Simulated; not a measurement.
## GaS (P6_3/mmc): the HSE06 gap against the k mesh of the hybrid

Wanted: the cheapest k mesh of the hybrid that holds the HSE06 gap of GaS (P6_3/mmc).

Program: the unnamed code. Level of theory: DFT, HSE06, plane waves, PAW. Results are calculated unless marked as measured.

## 1. The starting structure

It takes space group P6_3/mmc (No. 194, hexagonal). Conventional cell: a = 3.585 Å, b = 3.585 Å, c = 15.500 Å, α = 90.00°, β = 90.00°, γ = 120.00°. Ga has 3 S at 2.34 Å and 1 Ga at 2.48 Å nearest. Nearest to S lie 3 Ga at 2.34 Å. Farther neighbours and most contacts between anions are not listed.

The cell and positions come from the Crystallography Open Database and are kept as given unless a step says otherwise. The default PAW set here is soft_2. Its files were made with PBE.

## 2. k mesh of the hybrid: 3×3×1

File input.yaml:

```yaml
crystal:
  lattice:
    - [3.585, 0.0, 0.0]
    - [-1.7925, 3.1047010726, 0.0]
    - [0.0, 0.0, 15.5]
  atoms:
    - { symbol: Ga, position: [0.3333333333, 0.6666666667, 0.17] }
    - { symbol: Ga, position: [0.6666666667, 0.3333333333, 0.67] }
    - { symbol: Ga, position: [0.3333333333, 0.6666666667, 0.33] }
    - { symbol: Ga, position: [0.6666666667, 0.3333333333, 0.83] }
    - { symbol: S, position: [0.3333333333, 0.6666666667, 0.6] }
    - { symbol: S, position: [0.6666666667, 0.3333333333, 0.1] }
    - { symbol: S, position: [0.3333333333, 0.6666666667, 0.9] }
    - { symbol: S, position: [0.6666666667, 0.3333333333, 0.4] }
kpoints:
  mp_grid: { grid: [3, 3, 1] }
  band_path:
    path:
      - [0.0, 0.0, 0.0]
      - [0.5, 0.0, 0.0]
      - [0.33333333, 0.33333333, 0.0]
      - [0.0, 0.0, 0.5]
      - [0.5, 0.0, 0.5]
      - [0.33333333, 0.33333333, 0.5]
    npoints: 1
hamiltonian:
  xc: hse06
scf:
  occupations: { method: fixed }
  n_extra_bands: 6
output:
  eigenvalues: true
  write_density: true
  write_potential: true
  elf: true
  volumetric_format: npy
```

Launch:

```bash
$ dft run input.yaml --threads 3 --pin off --max-ram 92160MiB --backend cuda --events-out ev --progress --plain --runs-dir out --devices 1 --max-vram 13GiB
```

Numbers of over 12 decimals in the logs are rounded to 6 here.

What it wrote:

```text
scf.n_extra_bands = 6 over 38 filled bands (N_el = 76.0): the run solves 44 bands
exact exchange: scf.exx.singularity resolves to wigner_seitz, which cuts the screened interaction at the faces of the exchange supercell's Wigner-Seitz cell, so that each pair interacts once, at the shortest of its separations (the periodic images that this leaves out come, for a point-like exchange hole, to about 0.003 eV on a filled level). The cut falls within the interaction's reach, and what an exchange supercel [...]
GPUs: using 1 of 1 available (devices: 1).
Engine: dft, x86_64-unknown-linux-gnu
Pseudopotentials: kind: paw
Pseudopotential: Ga, paw, valence charge 13, recommended cutoff 420 eV (normal), Ga.paw
Pseudopotential: S, paw, valence charge 6, recommended cutoff 420 eV (normal), S.paw
Functional definition: HSE06
  parameter a = 0.25
  parameter omega = 0.11/bohr
  exchange = pbe_x - a*pbe_x_sr(omega) + a*exact_x_sr(omega)
  correlation = pbe_c
davidson cushion auto → on  (no smearing: the cushion is to keep the highest requested band from converging to the state above it; pin scf.eigensolver.cushion to override)
device memory: the entry about to start is reckoned to put 2.4 GiB on a device that reports 69.4 GiB free (of which the cap on the GPU budget leaves the run 13.0 GiB)
GPU FFT provider: cuFFT
GPU libraries: cuBLAS 13.8.2, cuFFT 12.4.0, cuSOLVER 12.3.4
Crystal: 8 atoms, lattice volume = 172.520 Å³
Basis set: ecut = 420 eV, 3333 PW (Γ)
Bands: 44, of which v1, the nominal top of the filled ones, is band 38 counted from 1 (37 counted from 0)
Symmetry: 24 space group operations
Space group: P63/mmc (ITA 194), of the structure as read, at distance tolerance 5.6e-5 Å
k-points: 3 of 9
Non-local potential: Ga, projectors of the file, l = 0: 2, l = 1: 2, l = 2: 3, l = 3: 1
Non-local potential: S, projectors of the file, l = 0: 2, l = 1: 2, l = 2: 2
PAW form: soft (Blöchl's): semilocal exchange-correlation on the pseudo side does not see the compensation charge
PAW frozen core: Ga, regenerated for the run's functional, and the local potential with it (the file was generated under x = pbe(κ = 0.804, μ = 0.219515), c = pbe(β = 0.066725))
PAW frozen core: S, regenerated for the run's functional, and the local potential with it (the file was generated under x = pbe(κ = 0.804, μ = 0.219515), c = pbe(β = 0.066725))
PAW one-centre angular grid: Ga, 590 points (default); XC on 64 Gauss nodes
PAW one-centre angular grid: S, 110 points (default); XC on 64 Gauss nodes
Initial density: superposition of atomic densities (neutral atoms: chi_scale 0, normalization atom), corrected by the library's trained network
Initial wavefunctions: pseudopotential atomic-orbital guess
GPU buffer pool allocated for 62208 grid points (all kernels)
GPU transforms: local potential and band sums: pruned to the plane-wave sphere, on 24×24×108
Functional: x = pbe(κ = 0.804, μ = 0.219515), c = pbe(β = 0.066725), warm-up for x = pbe(κ = 0.804, μ = 0.219515) + 0.25 (exact − pbe) at short range (hse, ω = 0.207870 Å⁻¹), c = pbe(β = 0.066725); HSE06 as pw.x's `hse` composes it (authors' and Libxc's form: `xc: wpbeh`)
SCF iter   1: F=—  HF=-18744.646117 eV  |F-HF|=—  |Δ(HF+E_count)|=         —  Δρ=2.82e-3  dr2=1.98e-2  ethr=1.77e-3  ⟨swp⟩=11.0  Hψ=641  notcnv=0
preconditioner: auto → none  [insulator: Δε(μ)=1.631 eV  Ē_g=13.529 eV  n_scr=52 (ndim 8)  ℏωp=24.6 eV  f_vac=0.035]
SCF iter   2: F=—  HF=-18744.655168 eV  |F-HF|=—  |Δ(HF+E_count)|=   9.05e-3  Δρ=1.91e-3  dr2=2.57e-2  ethr=2.60e-5  ⟨swp⟩=5.7  Hψ=442  notcnv=0  defer=1
SCF iter   3: F=—  HF=-18744.650702 eV  |F-HF|=—  |Δ(HF+E_count)|=   4.47e-3  Δρ=9.03e-4  dr2=2.01e-3  ethr=2.60e-5  ⟨swp⟩=4.0  Hψ=342  notcnv=0
SCF iter   4: F=-18744.650879 eV  HF=-18744.650965 eV  |F-HF|=8.63e-5  |Δ(HF+E_count)|=   2.63e-4  Δρ=3.24e-4  dr2=2.08e-4  ethr=2.64e-6  ⟨swp⟩=3.7  Hψ=340  notcnv=0
SCF 1 stopped early in 4 iterations: F = -18744.650879 eV  dr2 = 2.08e-4
[...]
SCF iter   4: F=—  HF=-18749.096370 eV  |F-HF|=—  |Δ(HF+E_count)|=   9.48e-4  Δρ=1.15e-3  dr2=1.57e-3  ethr=2.74e-6  ⟨swp⟩=4.0  Hψ=394  notcnv=0
SCF iter   5: F=—  HF=-18749.096527 eV  |F-HF|=—  |Δ(HF+E_count)|=   1.57e-4  Δρ=5.15e-4  dr2=1.57e-3  ethr=1.60e-6  ⟨swp⟩=4.0  Hψ=347  notcnv=0
iter 6 solved again at ethr=4.61e-9 eV; its pass at ethr=1.59e-6 eV (dr2=3.50e-6 eV) is discarded
SCF iter   6: F=—  HF=-18749.096268 eV  |F-HF|=—  |Δ(HF+E_count)|=   2.60e-4  Δρ=5.03e-5  dr2=1.26e-4  ethr=4.61e-9  ⟨swp⟩=5.0  Hψ=845  notcnv=0
SCF iter   7: F=—  HF=-18749.097333 eV  |F-HF|=—  |Δ(HF+E_count)|=   1.06e-3  Δρ=2.74e-4  dr2=1.72e-4  ethr=4.61e-9  ⟨swp⟩=6.3  Hψ=612  notcnv=0
SCF iter   8: F=-18749.097274 eV  HF=-18749.097274 eV  |F-HF|=2.01e-7  |Δ(HF+E_count)|=   5.89e-5  Δρ=1.82e-5  dr2=2.82e-6  ethr=4.61e-9  ⟨swp⟩=5.0  Hψ=551  notcnv=0
SCF 2 stopped early in 8 iterations: F = -18749.097274 eV  dr2 = 2.82e-6
  greatest PAW one-centre occupation: 0.995 electrons in one spin orbital (limit 2), on the Ga atom at site 2 (counted from 0), in its partial waves of l = 2
hybrid outer 1: dexx = +3.758e-2 eV, tail = 1.16e-4 eV
GPU FFT provider: cuFFT
GPU libraries: cuBLAS 13.8.2, cuFFT 12.4.0, cuSOLVER 12.3.4
GPU buffer pool allocated for 62208 grid points (all kernels)
GPU transforms: local potential and band sums: pruned to the plane-wave sphere, on 24×24×108
Exchange kernel: α = 0.2500, screened, ω = 0.2079 Å⁻¹, Wigner–Seitz truncation, v(0) = 950.8591 eV·Å³, q-mesh 3×3×1, nearest image of the exchange supercell L = 10.76 Å, pair-density grid 18×18×72, without the augmentation charges, whose exchange is taken in its separable form by FFT convolution over the k-point mesh (sized by the pseudopotential files, 24×24×108 at the most), smooth part of the exact exchange by density-matrix convolution in up to 880.1 MiB of GPU memory as planned if the GPU has room (build and FFT work areas not counted)
Frozen-core exchange: fock
SCF iter   1: F=—  HF=-18749.096432 eV  |F-HF|=—  |Δ(HF+E_count)|=         —  Δρ=4.44e-5  dr2=8.49e-6  ethr=7.64e-7  ⟨swp⟩=3.0  Hψ=308  notcnv=0
preconditioner: auto → none  [insulator: Δε(μ)=2.411 eV  Ē_g=16.052 eV  n_scr=52 (ndim 8)  ℏωp=24.6 eV  f_vac=0.039]
iter 2 solved again at ethr=3.34e-10 eV; its pass at ethr=9.17e-9 eV (dr2=2.54e-7 eV) is discarded
SCF iter   2: F=—  HF=-18749.096433 eV  |F-HF|=—  |Δ(HF+E_count)|=   5.00e-7  Δρ=1.67e-5  dr2=6.58e-7  ethr=3.34e-10  ⟨swp⟩=3.0  Hψ=748  notcnv=0
SCF iter   3: F=—  HF=-18749.096436 eV  |F-HF|=—  |Δ(HF+E_count)|=   2.74e-6  Δρ=9.11e-6  dr2=2.51e-7  ethr=3.34e-10  ⟨swp⟩=4.7  Hψ=461  notcnv=0
SCF iter   4: F=-18749.096436 eV  HF=-18749.096436 eV  |F-HF|=2.95e-8  |Δ(HF+E_count)|=   4.85e-8  Δρ=2.05e-6  dr2=1.54e-8  ethr=3.01e-10  ⟨swp⟩=3.0  Hψ=329  notcnv=0
SCF 3 converged in 4 iterations: F = -18749.096436 eV  dr2 = 1.54e-8
hybrid outer 2: dexx = +2.929e-6 eV, tail = 1.63e-7 eV, Δε = 2.44e-3 eV (about 1.07e-4 eV left of the loop's levels)
device memory: the entry about to start is reckoned to put 0.9 GiB on a device that reports 74.2 GiB free (of which the cap on the GPU budget leaves the run 13.0 GiB)
NSCF: frozen V_eff on 6 k-points
hybrid SCF converged: 2 outer / 12 inner (+4 warm-up), last move |dexx| = 2.93e-6 eV, tail = 1.63e-7 eV
Stability not checked: this state was not tested for a lower state beside it, because the functional holds exact exchange (a hybrid, or Hartree-Fock), whose exchange loop this test does not read (fock_operator; see scf.lower_state_search)
Free energy (F): -18749.096435 eV
Frozen-core exchange: fock
Harris-Foulkes:  -18749.096435 eV  (|F-HF|=2.95e-8)
Internal energy: -18749.096435 eV  (E = F + TS)
E sigma→0 (E₀):  -18749.096435 eV
Fermi energy:    5.923912 eV
--- Per-component energies (eV) ---
  E_band       = -473.403515
  E_kinetic    = 887.422952
  E_local      = -10007.838396  (includes V_loc(G=0)·N_el)
  E_nonlocal   = 1821.178699
  E_hartree    = 4630.548661
  E_xc         = -532.831247
  E_vxc        = -465.499657  (∫ρ·V_xc dr)
  E_exx        = -237.882916  (= α·E_x^exact, valence–valence)
  E_paw        = -10263.996544  (= ΣΔE_a)
  E_vpaw       = -1493.996985  (= ΣTr[D̂ρ^β])
  E_aug_tail   = -0.000451  (compensation charges beyond the density's cutoff)
  E_ewald      = -5045.772784
  E_core_change = 0.075590  (= ΣΔE_core)
  E_smearing   = -0.000000  (= −TS)
  E_closure    = 0.000000  (closes the sum)
  Σ components = -18749.096435   (vs F -18749.096435, Δ=3.64e-12)
--- Band table (eV) ---
  k-point 0: bands = [... 34 lower, 4.3188, 4.3188, 4.3913, 5.9239, 8.5640, 9.2772, 9.7432, 9.9630, ... 2 higher]
  k-point 1: bands = [... 34 lower, 3.3066, 3.3316, 4.6411, 4.7234, 8.4821, 9.0581, 9.1478, 9.5819, ... 2 higher]
  k-point 2: bands = [... 34 lower, 3.2762, 3.2762, 3.8175, 3.8175, 8.3356, 8.8806, 10.1174, 10.1174, ... 2 higher]
```

Elapsed: 22 s, on 1 × NVIDIA H100 80GB HBM3 (shared by 6 runs) with 3 threads of AMD EPYC 7R13 (Zen 3), shared host; peak memory 1.2 GiB; 14 s of CPU time.

This step gave:

```
gap                     : 2.253 eV
valence top at          : Γ
conduction bottom at    : M
least direct gap        : 2.640 eV
exact-exchange fraction : 0.25
```

The gap is indirect, with the least direct gap 0.39 eV higher.

## 3. k mesh of the hybrid: 6×6×1

Changes to input.yaml since step 2:

```diff
@@ -15,3 +15,3 @@
 kpoints:
-  mp_grid: { grid: [3, 3, 1] }
+  mp_grid: { grid: [6, 6, 1] }
   band_path:
```

What it wrote:

```text
[...]
GPUs: using 1 of 1 available (devices: 1).
[...]
GPU FFT provider: cuFFT
GPU libraries: cuBLAS 13.8.2, cuFFT 12.4.0, cuSOLVER 12.3.4
Crystal: 8 atoms, lattice volume = 172.520 Å³
Basis set: ecut = 420 eV, 3333 PW (Γ)
Bands: 44, of which v1, the nominal top of the filled ones, is band 38 counted from 1 (37 counted from 0)
[... 1 set-up line as in the run before ...]
[...]
k-points: 7 of 36
[...]
E sigma→0 (E₀):  -18749.835325 eV
Fermi energy:    5.851601 eV
[...]
--- Band table (eV; the first three rows and the last of 7) ---
  k-point 0: bands = [... 34 lower, 4.3013, 4.3013, 4.3313, 5.8516, 8.4909, 9.1966, 9.6747, 9.8941, ... 2 higher]
  k-point 1: bands = [... 34 lower, 3.7904, 3.9333, 4.7118, 5.6235, 9.6228, 9.8697, 9.9150, 10.1763, ... 2 higher]
  k-point 2: bands = [... 34 lower, 3.2444, 3.3087, 4.6018, 4.6847, 8.4389, 9.0072, 9.0992, 9.5298, ... 2 higher]
  k-point 6: bands = [... 34 lower, 3.2186, 3.2186, 3.8012, 3.8012, 8.3004, 8.8446, 10.0960, 10.0960, ... 2 higher]
[key lines of the parts left out:]
Free energy (F): -18749.835325 eV
```

Elapsed: 32 s, on 1 × NVIDIA H100 80GB HBM3 (shared by 6 runs) with 3 threads; peak memory 1.4 GiB.

Numbers from this step:

| Quantity | Value |
| --- | --- |
| gap | 2.278 eV |
| valence top at | Γ |
| conduction bottom at | M |
| least direct gap | 2.639 eV |

The gap is 2.278 eV, +0.025 eV from the run before at this level.

## 4. k mesh of the hybrid: 6×6×2

Changes to input.yaml since step 3:

```diff
@@ -15,3 +15,3 @@
 kpoints:
-  mp_grid: { grid: [6, 6, 1] }
+  mp_grid: { grid: [6, 6, 2] }
   band_path:
@@ -32,5 +32 @@
   eigenvalues: true
-  write_density: true
-  write_potential: true
-  elf: true
-  volumetric_format: npy
```

What it wrote:

```text
[...]
GPUs: using 1 of 1 available (devices: 1).
[...]
GPU FFT provider: cuFFT
GPU libraries: cuBLAS 13.8.2, cuFFT 12.4.0, cuSOLVER 12.3.4
Crystal: 8 atoms, lattice volume = 172.520 Å³
Basis set: ecut = 420 eV, 3333 PW (Γ)
Bands: 44, of which v1, the nominal top of the filled ones, is band 38 counted from 1 (37 counted from 0)
[... 1 set-up line as in the run before ...]
[...]
k-points: 14 of 72
[...]
E sigma→0 (E₀):  -18749.845900 eV
Fermi energy:    5.853140 eV
[...]
--- Band table (eV; the first three rows and the last of 14) ---
  k-point 0: bands = [... 34 lower, 4.2999, 4.2999, 4.3295, 5.8531, 8.4876, 9.1958, 9.6738, 9.8933, ... 2 higher]
  k-point 1: bands = [... 34 lower, 4.2672, 4.2672, 5.1231, 5.1231, 8.9138, 8.9138, 9.7625, 9.7625, ... 2 higher]
  k-point 2: bands = [... 34 lower, 3.7893, 3.9321, 4.7109, 5.6243, 9.6203, 9.8687, 9.9140, 10.1756, ... 2 higher]
  k-point 13: bands = [... 34 lower, 3.0565, 3.0565, 3.8976, 3.8976, 8.5364, 8.5364, 9.9411, 9.9411, ... 2 higher]
[key lines of the parts left out:]
Free energy (F): -18749.845900 eV
```

Run time: 36 s. Hardware: 1 × NVIDIA H100 80GB HBM3 (shared by 6 runs) with 3 threads; peak memory 1.6 GiB; 54 s of CPU time.

Numbers from this step:

| Property | Result |
| --- | --- |
| gap | 2.275 eV |
| valence top at | Γ |
| conduction bottom at | M |
| least direct gap | 2.634 eV |

The gap is 2.275 eV, −0.003 eV from the run before at this level.

## 5. The series

Differences are against the last row; a negative gap means that bands overlap, and a run with a band path holds that path's time. Times are wall times on 1 × NVIDIA H100 80GB HBM3 (shared by 6 runs) with 3 threads of AMD EPYC 7R13 (Zen 3), shared host, good to a factor of about two.

| k mesh of the hybrid | gap (eV) | direct gap (eV) | gap error (eV) | energy error (meV/atom) | irreducible k | time |
| --- | --- | --- | --- | --- | --- | --- |
| 3×3×1 | 2.253 | 2.640 | −0.022 | +93.7 | 3 | 22 s |
| 6×6×1 | 2.278 | 2.639 | +0.003 | +1.3 | 7 | 32 s |
| 6×6×2 | 2.275 | 2.634 | +0.000 | +0.0 | 14 | 36 s |

## 6. Summary of results

```yaml
3x3x1: 2.253 eV
6x6x1: 2.278 eV
6x6x2: 2.275 eV
```

What this shows: The gap holds to 0.02 eV from 6×6×1 on. At 3×3×1 the gap is off by −0.022 eV and the energy by +94 meV/atom. The gap is read over the mesh and added points near the edges, so meshes differ mainly through the density and, for a hybrid, the exchange operator.

[Paths, hosts, dates, memory and timing lines, banners, echoed tables and standing remarks are left out of the program output.]

[Logs are printed without paths, hosts, clocks, repeated set-up lines and the standing remarks that a program may print on its own settings, such as how far it seeks lower states.]

[Runs of the session that timed out or met a known fault of the program may be left out.]

[Cells called generated may have been cut or substituted from an entry of the Crystallography Open Database or the Materials Project.]

[Hosts, paths, dates, database ids (printed as entryN), source tags and the programs' standing remarks are cut or masked in the printed files.]
